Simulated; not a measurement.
# Collinear magnetic orders of FeSb2, part 2 of 2

A self-consistent run ends on one state, which hangs on the start. Several orders of FeSb2 are therefore started and their energies compared.

Plane-wave spin-polarised DFT; first run at PBE; each input names its own settings.

So far, largest site moment (μB): step 3 (start 2: antiferro q=(0,0,1/2) +−+−) 0.637; step 4 (order 3, typed as antiferro +−) 1.24.

## 5. Order 4, typed as antiferro q=(0,1/2,0) +−+−

Level of this step: PBE; plane-wave spin-polarised DFT, collinear, PAW, self-consistent single point; PAW set soft_1.

The cell is doubled to 12 atoms to hold this order.

input.yaml reads:

```yaml
crystal:
  lattice:
    - [5.823, 0.0, 0.0]
    - [0.0, 13.046, 0.0]
    - [0.0, 0.0, 3.194]
  atoms:
    - { symbol: Fe, position: [0.0, 0.0, 0.0], spin: 2.8 }
    - { symbol: Fe, position: [0.0, 0.5, 0.0], spin: -2.8 }
    - { symbol: Fe, position: [0.5, 0.25, 0.5], spin: 2.8 }
    - { symbol: Fe, position: [0.5, 0.75, 0.5], spin: -2.8 }
    - { symbol: Sb, position: [0.1882, 0.32185, 0.0] }
    - { symbol: Sb, position: [0.1882, 0.82185, 0.0] }
    - { symbol: Sb, position: [0.8118, 0.17815, 0.0] }
    - { symbol: Sb, position: [0.8118, 0.67815, 0.0] }
    - { symbol: Sb, position: [0.6882, 0.42815, 0.5] }
    - { symbol: Sb, position: [0.6882, 0.92815, 0.5] }
    - { symbol: Sb, position: [0.3118, 0.07185, 0.5] }
    - { symbol: Sb, position: [0.3118, 0.57185, 0.5] }
magnetization:
  spin_polarized: true
kpoints:
  mp_grid: { grid: [6, 3, 10] }
hamiltonian:
  xc: pbe
  pseudopotentials: { kind: paw, paw: { folder: soft_1 } }
scf:
  occupations: { method: fermi_dirac, width: 0.05 }
  lower_state_search: "off"
checkpoint:
  write: ground.run
  compress: false
  write_wavefunctions: false
  write_every: 100000
```

The run is started by

```
$ dft run input.yaml --threads 8 --pin off --max-ram 15360MiB --backend cpu --events-out ev --progress --plain --runs-dir out
```

Numbers of over 12 decimals in the logs are rounded to 6 here.

What it wrote:

```text
[...]
Crystal: 12 atoms, lattice volume = 242.638 Å³
Basis set: ecut = 420 eV, 4775 PW (Γ)
Bands: 118, of which v1, the nominal top of the filled ones, is band 92 counted from 1 (91 counted from 0)
Symmetry: 4 space group operations
[...]
k-points: 48 of 180 (time reversal used)
[...]
Starting moments: Σ|m| = 11.2 μB on 4 of 12 sites
[...]
Free energy (F): -69798.721357 eV
[...]
Internal energy: -69798.623295 eV  (E = F + TS)
E sigma→0 (E₀):  -69798.672326 eV
Entropy (-TS):   -0.098062 eV (-8.172 meV/atom)
Fermi energy:    13.772704 eV
[...]
[key lines of the parts left out:]
SCF converged after 18 iterations
Magnetization: 0.0000 μB (92.0000 up, 92.0000 down)
```

Run time: 30 s. Hardware: 8 threads of Arm Neoverse V2, shared host; peak memory 2.3 GiB.

The run ends antiferromagnetic, with moments up to 1.09 μB, 1.34 meV an atom above the first run in free energy.

## 6. Start 5: antiferro q=(1/2,0,0) +−+−

This order needs a doubled cell of 12 atoms.

This run holds the same structure in another cell (a 5.823 → 11.646 Å, b 13.046 → 6.523 Å).

input.yaml, the sections that differ from step 5:

```yaml
crystal:
  lattice:
    - [11.646, 0.0, 0.0]
    - [0.0, 6.523, 0.0]
    - [0.0, 0.0, 3.194]
  atoms:
    - { symbol: Fe, position: [0.0, 0.0, 0.0], spin: 2.8 }
    - { symbol: Fe, position: [0.5, 0.0, 0.0], spin: -2.8 }
    - { symbol: Fe, position: [0.25, 0.5, 0.5], spin: 2.8 }
    - { symbol: Fe, position: [0.75, 0.5, 0.5], spin: -2.8 }
    - { symbol: Sb, position: [0.0941, 0.6437, 0.0] }
    - { symbol: Sb, position: [0.5941, 0.6437, 0.0] }
    - { symbol: Sb, position: [0.4059, 0.3563, 0.0] }
    - { symbol: Sb, position: [0.9059, 0.3563, 0.0] }
    - { symbol: Sb, position: [0.3441, 0.8563, 0.5] }
    - { symbol: Sb, position: [0.8441, 0.8563, 0.5] }
    - { symbol: Sb, position: [0.1559, 0.1437, 0.5] }
    - { symbol: Sb, position: [0.6559, 0.1437, 0.5] }
kpoints:
  mp_grid: { grid: [3, 6, 10] }
# magnetization, hamiltonian, scf, checkpoint: as in step 5
```

What it wrote:

```text
[...]
Crystal: 12 atoms, lattice volume = 242.638 Å³
Basis set: ecut = 420 eV, 4753 PW (Γ)
Bands: 118, of which v1, the nominal top of the filled ones, is band 92 counted from 1 (91 counted from 0)
Symmetry: 4 space group operations
[...]
k-points: 48 of 180 (time reversal used)
[...]
Starting moments: Σ|m| = 11.2 μB on 4 of 12 sites
[...]
Free energy (F): -69798.681331 eV
[...]
Internal energy: -69798.578653 eV  (E = F + TS)
E sigma→0 (E₀):  -69798.629992 eV
Entropy (-TS):   -0.102678 eV (-8.556 meV/atom)
Fermi energy:    13.754520 eV
[...]
[key lines of the parts left out:]
SCF converged after 18 iterations
Magnetization: 0.0000 μB (92.0000 up, 92.0000 down)
```

It took 28 s on 8 threads; peak memory 2.3 GiB; 3.6 min of CPU time.

The run ends antiferromagnetic, with moments up to 1.06 μB, 4.68 meV an atom above the first run in free energy.

## 7. The states side by side

Lowest of the starts tried; no proof of the ground state; «order kept» is no where a typed moment turned over or fell under 0.15 μB. Ranking, by row:

```
               typed order        final state  order kept  energy over the lowest (meV an atom)  energy (meV a magnetic atom)  largest moment (μB)  net moment (μB a cell)  atoms
antiferro q=(0,0,1/2) +-+-  antiferromagnetic         yes                                     0                             0                0.637                       0     12
              antiferro +-  antiferromagnetic         yes                                 1.047                         3.142                1.236                       0      6
                  ferro ++       non-magnetic          no                                 2.176                         6.529                    0                       0      6
antiferro q=(0,1/2,0) +-+-  antiferromagnetic         yes                                  3.52                         10.56                1.086                       0     12
antiferro q=(1/2,0,0) +-+-  antiferromagnetic         yes                                 6.855                         20.57                 1.06                       0     12
```

## 8. Do the couplings give these energies?

Couplings from a run on the lowest state (constrained moments), for some of the shells:

```
 pair  distance (Å)  mean J (meV)  range within the shell (meV)
Fe–Fe          3.19         -8.55                             0
Fe–Fe          4.65         -1.12                         0.065
Fe–Fe          5.82         0.803                             0
Fe–Fe          6.39        -0.878                             0
Fe–Fe          6.49        0.0382                         0.058
Fe–Fe          6.52         -1.31                             0
Fe–Fe          6.64        -0.128                             0
Fe–Fe          7.26        -0.384                             0
```

With E = −Σ J e·e over ordered pairs, summed pair by pair out to 11.21 Å, the orders cost (meV a magnetic atom):

```
               typed order  self-consistent  from the couplings
antiferro q=(0,0,1/2) +-+-              0.0                 0.0
              antiferro +-              3.1                26.9
antiferro q=(0,1/2,0) +-+-             10.6                28.3
antiferro q=(1/2,0,0) +-+-             20.6                40.0
```

## 9. What came out

| Item | Value |
| --- | --- |
| lowest state found | antiferromagnetic (typed antiferro q=(0,0,1/2) +−+−) |
| largest site moment in that state | 0.637 μB |
| net moment a cell in that state | 0 μB |
| next state | antiferromagnetic, 3.14 meV a magnetic atom higher |

In words: Of the runs that finished, the antiferromagnetic state from the start «antiferro q=(0,0,1/2) +−+−» lies lowest, with moments up to 0.637 μB, 3.1 meV a magnetic atom below the next, another antiferromagnetic state. 1 of 5 starts lost or turned typed moments, so their energies belong to the state reached, not the one typed. A coupling run on the lowest state with moments reads a negative rotation (-18 meV a cell at q = (0.00, -0.50, 0.00) of its cell, a point of a coarse mesh), so another order, collinear or not, may lie lower; for orders in the ranking the self-consistent energies outweigh this reading. The couplings rank the orders as the self-consistent runs do, but miss their sizes by more than the largest. These are free energies at a smearing of 0.05 eV.

**Limits.** Only free energies at a smearing of 0.05 eV are compared; with states at the Fermi level the differences shift at zero width. Only the starts of this study were tried; further patterns, canted and longer-period orders are not in the ranking. The cell is a database entry; whether it is the phase that this substance takes at low temperature was not checked, so the results belong to this structure alone. The program's own search for lower states was off in the run that this rests on.

[Logs and program files are shortened in this print: banners, set-up blocks, solver, clock and traceback lines can be left out without a mark of their own.]

[Logs are printed without paths, hosts, clocks, repeated set-up lines and the standing remarks that a program may print on its own settings, such as how far it seeks lower states.]

[Hosts, paths, dates, database ids (printed as entryN), source tags and the programs' standing remarks are cut or masked in the printed files.]

[Where a cell is said to come from a database of computed structures, the database is the Materials Project.]
